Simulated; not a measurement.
# Preparing Cs2S (Pnma) as a host crystal, part 3 of 3

Aim: the runs on the perfect crystal Cs2S (Pnma) that a defect calculation needs first.

Plane-wave PAW DFT, LDA; single point of the host's primitive cell on a dense mesh (the session's first sound run).

So far: Set-up; Primitive cell on a dense mesh; Self-consistent run; Defect free supercell relaxed from its symmetric sites.

## (5) Defect free supercell relaxed from displaced atoms

This step: plane-wave PAW DFT, LDA; relaxation of the defect-free supercell from random displacements, a test of the host's stability.

pristine.rattled/input.yaml reads:

```yaml
crystal:
  lattice:
    - [16.4856420288, 0.0, 0.0]
    - [0.0, 15.5588666121, 0.0]
    - [0.0, 0.0, 20.2160649922]
  atoms:
    - { symbol: Cs, position: [0.2352738724, 0.25, 0.162412679] }
    - { symbol: Cs, position: [0.2647261276, 0.0833333333, 0.337587321] }
    - { symbol: Cs, position: [0.4852738724, 0.25, 0.087587321] }
    - { symbol: Cs, position: [0.0147261276, 0.0833333333, 0.412412679] }
    - { symbol: Cs, position: [0.176807722, 0.25, 0.4638394548] }
    - { symbol: Cs, position: [0.323192278, 0.0833333333, 0.0361605452] }
    - { symbol: Cs, position: [0.426807722, 0.25, 0.2861605452] }
    - { symbol: Cs, position: [0.073192278, 0.0833333333, 0.2138394548] }
    - { symbol: S, position: [0.1289446457, 0.25, 0.3061960218] }
    - { symbol: S, position: [0.3710553543, 0.0833333333, 0.1938039782] }
    - { symbol: S, position: [0.3789446457, 0.25, 0.4438039782] }
    - { symbol: S, position: [0.1210553543, 0.0833333333, 0.0561960218] }
    - { symbol: Cs, position: [0.2352738724, 0.25, 0.662412679] }
    - { symbol: Cs, position: [0.2647261276, 0.0833333333, 0.837587321] }
    - { symbol: Cs, position: [0.4852738724, 0.25, 0.587587321] }
    - { symbol: Cs, position: [0.0147261276, 0.0833333333, 0.912412679] }
    - { symbol: Cs, position: [0.176807722, 0.25, 0.9638394548] }
    - { symbol: Cs, position: [0.323192278, 0.0833333333, 0.5361605452] }
    - { symbol: Cs, position: [0.426807722, 0.25, 0.7861605452] }
    - { symbol: Cs, position: [0.073192278, 0.0833333333, 0.7138394548] }
    - { symbol: S, position: [0.1289446457, 0.25, 0.8061960218] }
    - { symbol: S, position: [0.3710553543, 0.0833333333, 0.6938039782] }
    - { symbol: S, position: [0.3789446457, 0.25, 0.9438039782] }
    - { symbol: S, position: [0.1210553543, 0.0833333333, 0.5561960218] }
    - { symbol: Cs, position: [0.2352738724, 0.5833333333, 0.162412679] }
    - { symbol: Cs, position: [0.2647261276, 0.4166666667, 0.337587321] }
    - { symbol: Cs, position: [0.4852738724, 0.5833333333, 0.087587321] }
    - { symbol: Cs, position: [0.0147261276, 0.4166666667, 0.412412679] }
    - { symbol: Cs, position: [0.176807722, 0.5833333333, 0.4638394548] }
    - { symbol: Cs, position: [0.323192278, 0.4166666667, 0.0361605452] }
[... 108 atom lines left out ...]
    - { symbol: Cs, position: [0.926807722, 0.9166666667, 0.7861605452] }
    - { symbol: Cs, position: [0.573192278, 0.75, 0.7138394548] }
    - { symbol: S, position: [0.6289446457, 0.9166666667, 0.8061960218] }
    - { symbol: S, position: [0.8710553543, 0.75, 0.6938039782] }
    - { symbol: S, position: [0.8789446457, 0.9166666667, 0.9438039782] }
    - { symbol: S, position: [0.6210553543, 0.75, 0.5561960218] }
basis:
  ecutwfc: 420
  xc_grid: 2
hamiltonian:
  xc: lda
kpoints:
  mp_grid: { grid: [1, 1, 1] }
scf:
  occupations: { method: fermi_dirac, width: 0.01 }
  max_iter: 80
output:
  forces: true
relax:
  f_tol: 0.01
  max_steps: 120
  random_displacement: { amplitude: 0.08, seed: 57 }
checkpoint:
  write: "../pristine.rattled.run"
  compress: false
  write_wavefunctions: false
  write_every: 100000
```

The run is started by

```bash
dft run input.yaml --threads 4 --pin off --max-ram 15073MiB --backend cpu --events-out ev --progress --plain --runs-dir out
```

Numbers of over 12 decimals in the logs are rounded to 6 here.

Output:

```text
[...]
Crystal: 144 atoms, lattice volume = 5185.378 Å³
Basis set: ecut = 420 eV, 101271 PW (Γ), exchange–correlation on 240×216×288 points (8 copies of the dense FFT grid, shifted against one another)
Bands: 720, of which v1, the nominal top of the filled ones, is band 576 counted from 1 (575 counted from 0)
Symmetry: 1 space group operations
k-points: 1
[...]
SCF iter   1: F=—  HF=-570367.050848 eV  |F-HF|=—  |Δ(HF+E_count)|=         —  Δρ=4.78e-3  dr2=1.98e0  ethr=1.77e-3  ⟨swp⟩=11.0  Hψ=4024  notcnv=0  defer=111
[...]
SCF iter   7: F=-570366.543693 eV  HF=-570366.543693 eV  |F-HF|=1.92e-7  |Δ(HF+E_count)|=   8.89e-7  Δρ=2.48e-6  dr2=5.59e-7  ethr=2.17e-10  ⟨swp⟩=4.0  Hψ=2355  notcnv=0
SCF 1 converged in 7 iterations: F = -570366.543693 eV  dr2 = 5.59e-7
[...]
relax step   1: F+E_penalty+E_count = -570366.54369282 eV  Δ(F+E_penalty+E_count) = +0.000e0 eV  max|allowed force component| = 3.420e-1 eV/Å  Δτ_max = 0.0000 Å  (7 SCF iters, dr2 threshold 2.50e-6 eV, accepted)
[... the SCF cycles and remarks between the steps are left out from here to the last step ...]
relax step   2: F+E_penalty+E_count = -570367.40368213 eV  Δ(F+E_penalty+E_count) = -8.600e-1 eV  max|allowed force component| = 1.093e-1 eV/Å  Δτ_max = 0.1008 Å  (6 SCF iters, dr2 threshold 7.31e-6 eV, accepted)
relax step   3: F+E_penalty+E_count = -570367.53873962 eV  Δ(F+E_penalty+E_count) = -1.351e-1 eV  max|allowed force component| = 8.751e-3 eV/Å  Δτ_max = 0.0638 Å  (6 SCF iters, dr2 threshold 7.46e-7 eV, accepted)
[...]
SCF iter   3: F=-570367.538740 eV  HF=-570367.538740 eV  |F-HF|=2.33e-9  |Δ(HF+E_count)|=   5.58e-8  Δρ=3.38e-7  dr2=1.25e-8  ethr=8.68e-12  ⟨swp⟩=3.0  Hψ=1873  notcnv=0
SCF 4 converged in 3 iterations: F = -570367.538740 eV  dr2 = 1.25e-8
relax step   4: F+E_penalty+E_count = -570367.53873971 eV  Δ(F+E_penalty+E_count) = -8.801e-8 eV  max|allowed force component| = 8.754e-3 eV/Å  Δτ_max = 0.0000 Å  (3 SCF iters, accepted)
SCF converged after 3 iterations
Free energy (F): -570367.538740 eV
[...]
Internal energy: -570367.538740 eV  (E = F + TS)
E sigma→0 (E₀):  -570367.538740 eV
Fermi energy:    6.863358 eV
[...]
--- Forces (eV/Å), atoms counted from 1 ---
  atom   1  Cs    -0.00118545    -0.00034396     0.00009486
  atom   2  Cs    -0.00319167    -0.00536568    -0.00010326
  atom   3  Cs     0.00067520     0.00075541     0.00074911
  atom   4  Cs    -0.00092856    -0.00508937    -0.00047025
  atom   5  Cs     0.00090481    -0.00093929    -0.00759325
  atom   6  Cs    -0.00081304    -0.00258820     0.00007695
  atom   7  Cs    -0.00237903     0.00137254    -0.00521741
  atom   8  Cs    -0.00065293     0.00018957    -0.00091753
  atom   9  S     -0.00080254    -0.00127560     0.00371909
  atom  10  S     -0.00306781     0.00378871    -0.00792264
  atom  11  S     -0.00166491    -0.00020997     0.00514517
  atom  12  S      0.00187342     0.00141468    -0.00226906
  atom  13  Cs    -0.00098951    -0.00296229    -0.00584246
  atom  14  Cs    -0.00226029     0.00437474    -0.00020297
  atom  15  Cs     0.00293127     0.00075521    -0.00348336
  atom  16  Cs     0.00281737    -0.00268885    -0.00218931
  atom  17  Cs    -0.00150516    -0.00284050     0.00177068
  atom  18  Cs    -0.00302796     0.00032519    -0.00399663
  atom  19  Cs     0.00453904    -0.00042586     0.00090527
  atom  20  Cs    -0.00077713     0.00120104    -0.00176103
  atom  21  S      0.00386625    -0.00083545    -0.00058342
  atom  22  S      0.00153228    -0.00000413    -0.00406883
  atom  23  S     -0.00166674     0.00241875    -0.00513986
  atom  24  S     -0.00235776     0.00468032     0.00746099
  atom  25  Cs     0.00080283     0.00244077    -0.00056842
  atom  26  Cs    -0.00336966     0.00069360    -0.00447482
  atom  27  Cs     0.00056137     0.00552064     0.00774712
  atom  28  Cs    -0.00018618     0.00401101    -0.00386268
  atom  29  Cs     0.00300282    -0.00078130     0.00120748
  atom  30  Cs    -0.00510419    -0.00027017     0.00385462
  atom  31  Cs     0.00196342    -0.00008357     0.00162878
  atom  32  Cs     0.00067161     0.00156440     0.00143239
  atom  33  S      0.00114489    -0.00110117     0.00738938
  atom  34  S     -0.00080802     0.00038107    -0.00560348
  atom  35  S     -0.00150579     0.00611342     0.00396156
  atom  36  S      0.00240711    -0.00187499     0.00001191
  atom  37  Cs     0.00384154    -0.00401330     0.00085731
  atom  38  Cs    -0.00190315    -0.00007405     0.00444542
  atom  39  Cs    -0.00080339    -0.00468051     0.00306609
  atom  40  Cs     0.00103809     0.00054686    -0.00299232
[...]
atom 133  Cs     0.00039985    -0.00302833    -0.00610140
  atom 134  Cs    -0.00202649     0.00259608     0.00200261
  atom 135  Cs     0.00048780    -0.00116876    -0.00114612
  atom 136  Cs    -0.00007406    -0.00503715     0.00016587
  atom 137  Cs    -0.00165862    -0.00031701     0.00207737
  atom 138  Cs    -0.00019581    -0.00022044     0.00066797
  atom 139  Cs    -0.00115558     0.00248449    -0.00145091
  atom 140  Cs    -0.00563296    -0.00004312     0.00029802
  atom 141  S      0.00261663    -0.00200337    -0.00040333
  atom 142  S      0.00258725     0.00016257    -0.00205153
  atom 143  S      0.00157089    -0.00148989    -0.00168545
  atom 144  S      0.00527618     0.00136528     0.00570620
  max |Σ_I F_I| component: 5.63e-6 eV/Å
--- Relaxed structure (4 steps of the walk, 4 accepted, 0 SCFs on fresh bases) ---
  F+E_penalty+E_count = -570367.53873971 eV   max|allowed force component| = 8.754e-3 eV/Å
  atoms:
    - { symbol: Cs, position: [0.235458, 0.249930, 0.162962] }
    - { symbol: Cs, position: [0.264505, 0.083358, 0.337826] }
    - { symbol: Cs, position: [0.485342, 0.249740, 0.087850] }
    - { symbol: Cs, position: [0.014647, 0.083430, 0.412365] }
    - { symbol: Cs, position: [0.177051, 0.249697, 0.464342] }
    - { symbol: Cs, position: [0.322742, 0.083435, 0.036560] }
    - { symbol: Cs, position: [0.427215, 0.249633, 0.286545] }
    - { symbol: Cs, position: [0.072825, 0.083315, 0.214012] }
    - { symbol: S, position: [0.128729, 0.249897, 0.306543] }
    - { symbol: S, position: [0.371063, 0.082954, 0.194300] }
    - { symbol: S, position: [0.379039, 0.249638, 0.444171] }
    - { symbol: S, position: [0.120666, 0.083414, 0.056334] }
    - { symbol: Cs, position: [0.235340, 0.250162, 0.663085] }
    - { symbol: Cs, position: [0.264450, 0.082684, 0.837968] }
    - { symbol: Cs, position: [0.485100, 0.249651, 0.587942] }
    - { symbol: Cs, position: [0.014448, 0.083754, 0.912717] }
    - { symbol: Cs, position: [0.177094, 0.250195, 0.964077] }
    - { symbol: Cs, position: [0.322937, 0.082854, 0.536601] }
    - { symbol: Cs, position: [0.426384, 0.249836, 0.786459] }
    - { symbol: Cs, position: [0.073561, 0.083125, 0.713959] }
    - { symbol: S, position: [0.128814, 0.250044, 0.806512] }
    - { symbol: S, position: [0.370249, 0.083151, 0.694315] }
    - { symbol: S, position: [0.379089, 0.249829, 0.944224] }
    - { symbol: S, position: [0.120910, 0.082701, 0.556051] }
    - { symbol: Cs, position: [0.235287, 0.582761, 0.162607] }
    - { symbol: Cs, position: [0.264759, 0.416391, 0.337923] }
    - { symbol: Cs, position: [0.485356, 0.583171, 0.087184] }
    - { symbol: Cs, position: [0.014477, 0.415925, 0.412682] }
    - { symbol: Cs, position: [0.176686, 0.582919, 0.463790] }
    - { symbol: Cs, position: [0.323397, 0.416685, 0.036253] }
    - { symbol: Cs, position: [0.426964, 0.582970, 0.286047] }
    - { symbol: Cs, position: [0.072775, 0.416412, 0.214024] }
    - { symbol: S, position: [0.128751, 0.583013, 0.306121] }
    - { symbol: S, position: [0.370983, 0.416166, 0.194107] }
    - { symbol: S, position: [0.378899, 0.582566, 0.443658] }
    - { symbol: S, position: [0.121158, 0.416885, 0.056428] }
    - { symbol: Cs, position: [0.235072, 0.583643, 0.662773] }
    - { symbol: Cs, position: [0.264448, 0.417088, 0.837637] }
    - { symbol: Cs, position: [0.485445, 0.583334, 0.587406] }
    - { symbol: Cs, position: [0.014525, 0.416840, 0.912874] }
    - { symbol: Cs, position: [0.177019, 0.583435, 0.964098] }
    - { symbol: Cs, position: [0.323099, 0.416474, 0.536644] }
    - { symbol: Cs, position: [0.427495, 0.583396, 0.786209] }
    - { symbol: Cs, position: [0.073049, 0.416689, 0.714078] }
    - { symbol: S, position: [0.128431, 0.583469, 0.806503] }
    - { symbol: S, position: [0.370917, 0.416718, 0.694319] }
    - { symbol: S, position: [0.379010, 0.583571, 0.943811] }
    - { symbol: S, position: [0.120995, 0.416367, 0.556312] }
    - { symbol: Cs, position: [0.235272, 0.916430, 0.162763] }
    - { symbol: Cs, position: [0.264480, 0.749540, 0.337573] }
    - { symbol: Cs, position: [0.485395, 0.917281, 0.087403] }
    - { symbol: Cs, position: [0.014110, 0.749490, 0.412711] }
    - { symbol: Cs, position: [0.176529, 0.915962, 0.463862] }
    - { symbol: Cs, position: [0.323102, 0.750270, 0.036194] }
    - { symbol: Cs, position: [0.426726, 0.916224, 0.286491] }
    - { symbol: Cs, position: [0.073103, 0.749718, 0.213918] }
    - { symbol: S, position: [0.128752, 0.916515, 0.306161] }
    - { symbol: S, position: [0.370552, 0.749716, 0.194021] }
    - { symbol: S, position: [0.378749, 0.916140, 0.444200] }
    - { symbol: S, position: [0.120945, 0.750165, 0.056215] }
[...]
- { symbol: S, position: [0.128976, 0.916110, 0.806023] }
    - { symbol: S, position: [0.371561, 0.749795, 0.693742] }
    - { symbol: S, position: [0.378862, 0.917206, 0.943864] }
    - { symbol: S, position: [0.120857, 0.749346, 0.556443] }
[...]
- { symbol: S, position: [0.629066, 0.249817, 0.306168] }
    - { symbol: S, position: [0.870716, 0.083289, 0.194045] }
    - { symbol: S, position: [0.878802, 0.249691, 0.443823] }
    - { symbol: S, position: [0.621208, 0.083524, 0.056493] }
[...]
- { symbol: S, position: [0.628744, 0.249408, 0.806245] }
    - { symbol: S, position: [0.871457, 0.083257, 0.693553] }
    - { symbol: S, position: [0.879010, 0.250191, 0.943922] }
    - { symbol: S, position: [0.620771, 0.083062, 0.556486] }
[...]
- { symbol: S, position: [0.629056, 0.583371, 0.305847] }
    - { symbol: S, position: [0.870716, 0.416594, 0.193641] }
    - { symbol: S, position: [0.878650, 0.582942, 0.443691] }
    - { symbol: S, position: [0.620508, 0.416519, 0.056108] }
[...]
- { symbol: S, position: [0.629333, 0.582903, 0.806091] }
    - { symbol: S, position: [0.870960, 0.416486, 0.693774] }
    - { symbol: S, position: [0.878530, 0.583315, 0.943772] }
    - { symbol: S, position: [0.620767, 0.416313, 0.556262] }
[...]
- { symbol: Cs, position: [0.676711, 0.916433, 0.464084] }
    - { symbol: Cs, position: [0.822762, 0.750058, 0.035823] }
    - { symbol: Cs, position: [0.926799, 0.916491, 0.286109] }
    - { symbol: Cs, position: [0.572563, 0.749886, 0.213679] }
    - { symbol: S, position: [0.628856, 0.916118, 0.306291] }
    - { symbol: S, position: [0.871060, 0.749852, 0.193545] }
    - { symbol: S, position: [0.878800, 0.916375, 0.443747] }
    - { symbol: S, position: [0.620790, 0.750242, 0.056137] }
    - { symbol: Cs, position: [0.735333, 0.917118, 0.662823] }
    - { symbol: Cs, position: [0.764541, 0.749777, 0.837659] }
    - { symbol: Cs, position: [0.985189, 0.916541, 0.587492] }
    - { symbol: Cs, position: [0.514465, 0.750736, 0.912567] }
    - { symbol: Cs, position: [0.677115, 0.916978, 0.963969] }
    - { symbol: Cs, position: [0.822692, 0.749715, 0.536159] }
    - { symbol: Cs, position: [0.927133, 0.916512, 0.786173] }
    - { symbol: Cs, position: [0.573837, 0.749771, 0.713874] }
    - { symbol: S, position: [0.628837, 0.916640, 0.806397] }
    - { symbol: S, position: [0.870253, 0.749972, 0.693938] }
    - { symbol: S, position: [0.879020, 0.916848, 0.943766] }
    - { symbol: S, position: [0.620615, 0.749564, 0.555904] }
```

It took 4.8 min on 4 threads of Arm Neoverse V2, shared host; peak memory 7.2 GiB; 19 min of CPU time.

The steps of the relaxation:

| step | energy less that of the first step (eV) | largest force component (eV/Å) |
| --- | --- | --- |
| 1 | 0.0000 | 0.3420 |
| 2 | -0.8600 | 0.1093 |
| 3 | -0.9950 | 0.0088 |
| 4 | -0.9950 | 0.0088 |

The atoms that moved most (Å, from the sites as typed, ahead of the random displacement, the mean shift of all atoms taken out):

| atom | dx | dy | dz | length |
| --- | --- | --- | --- | --- |
| Cs92 | -0.015 | -0.003 | 0.004 | 0.015 |
| Cs68 | -0.015 | -0.003 | -0.001 | 0.015 |
| Cs136 | -0.002 | 0.014 | 0.001 | 0.015 |
| Cs76 | -0.007 | -0.005 | 0.011 | 0.014 |
| Cs51 | 0.004 | 0.012 | -0.006 | 0.014 |
| S22 | -0.011 | 0.000 | 0.008 | 0.014 |
| Cs43 | 0.013 | 0.004 | -0.001 | 0.014 |
| Cs13 | 0.003 | 0.005 | 0.012 | 0.013 |

The relaxation ends 6.9 meV an atom lower than the displaced start, with a largest force component of 0.0088 eV/Å.

## (6) What came out

```
supercell relaxed in its symmetry less the displaced and relaxed one : -0.001 eV
energy an atom at the zone centre alone less that on the dense mesh  : 0.001 eV
```

Step 5: The energy fell by 0.995 eV from the randomly displaced start; against the sites as typed, Cs92 ends farthest off, by 0.02 Å, once the mean shift is taken out. The displaced cell ends within 0.01 eV of the symmetric one relaxed in its symmetry, so no lower structure shows in this supercell. All at zero temperature.

[Logs are printed without paths, hosts, clocks, repeated set-up lines and the standing remarks that a program may print on its own settings, such as how far it seeks lower states.]

[Hosts, paths, dates, database ids (printed as entryN), source tags and the programs' standing remarks are cut or masked in the printed files.]

[Runs of the host that timed out are not shown.]

[For some hosts the program warned that the k-mesh of the response run may be too coarse for force constants and the static dielectric constant; such warnings are not always shown.]

[The program warned that the k-mesh of a response run behind this text may be too coarse: force constants, and the static dielectric constant and all else formed from them, are not shown converged.]
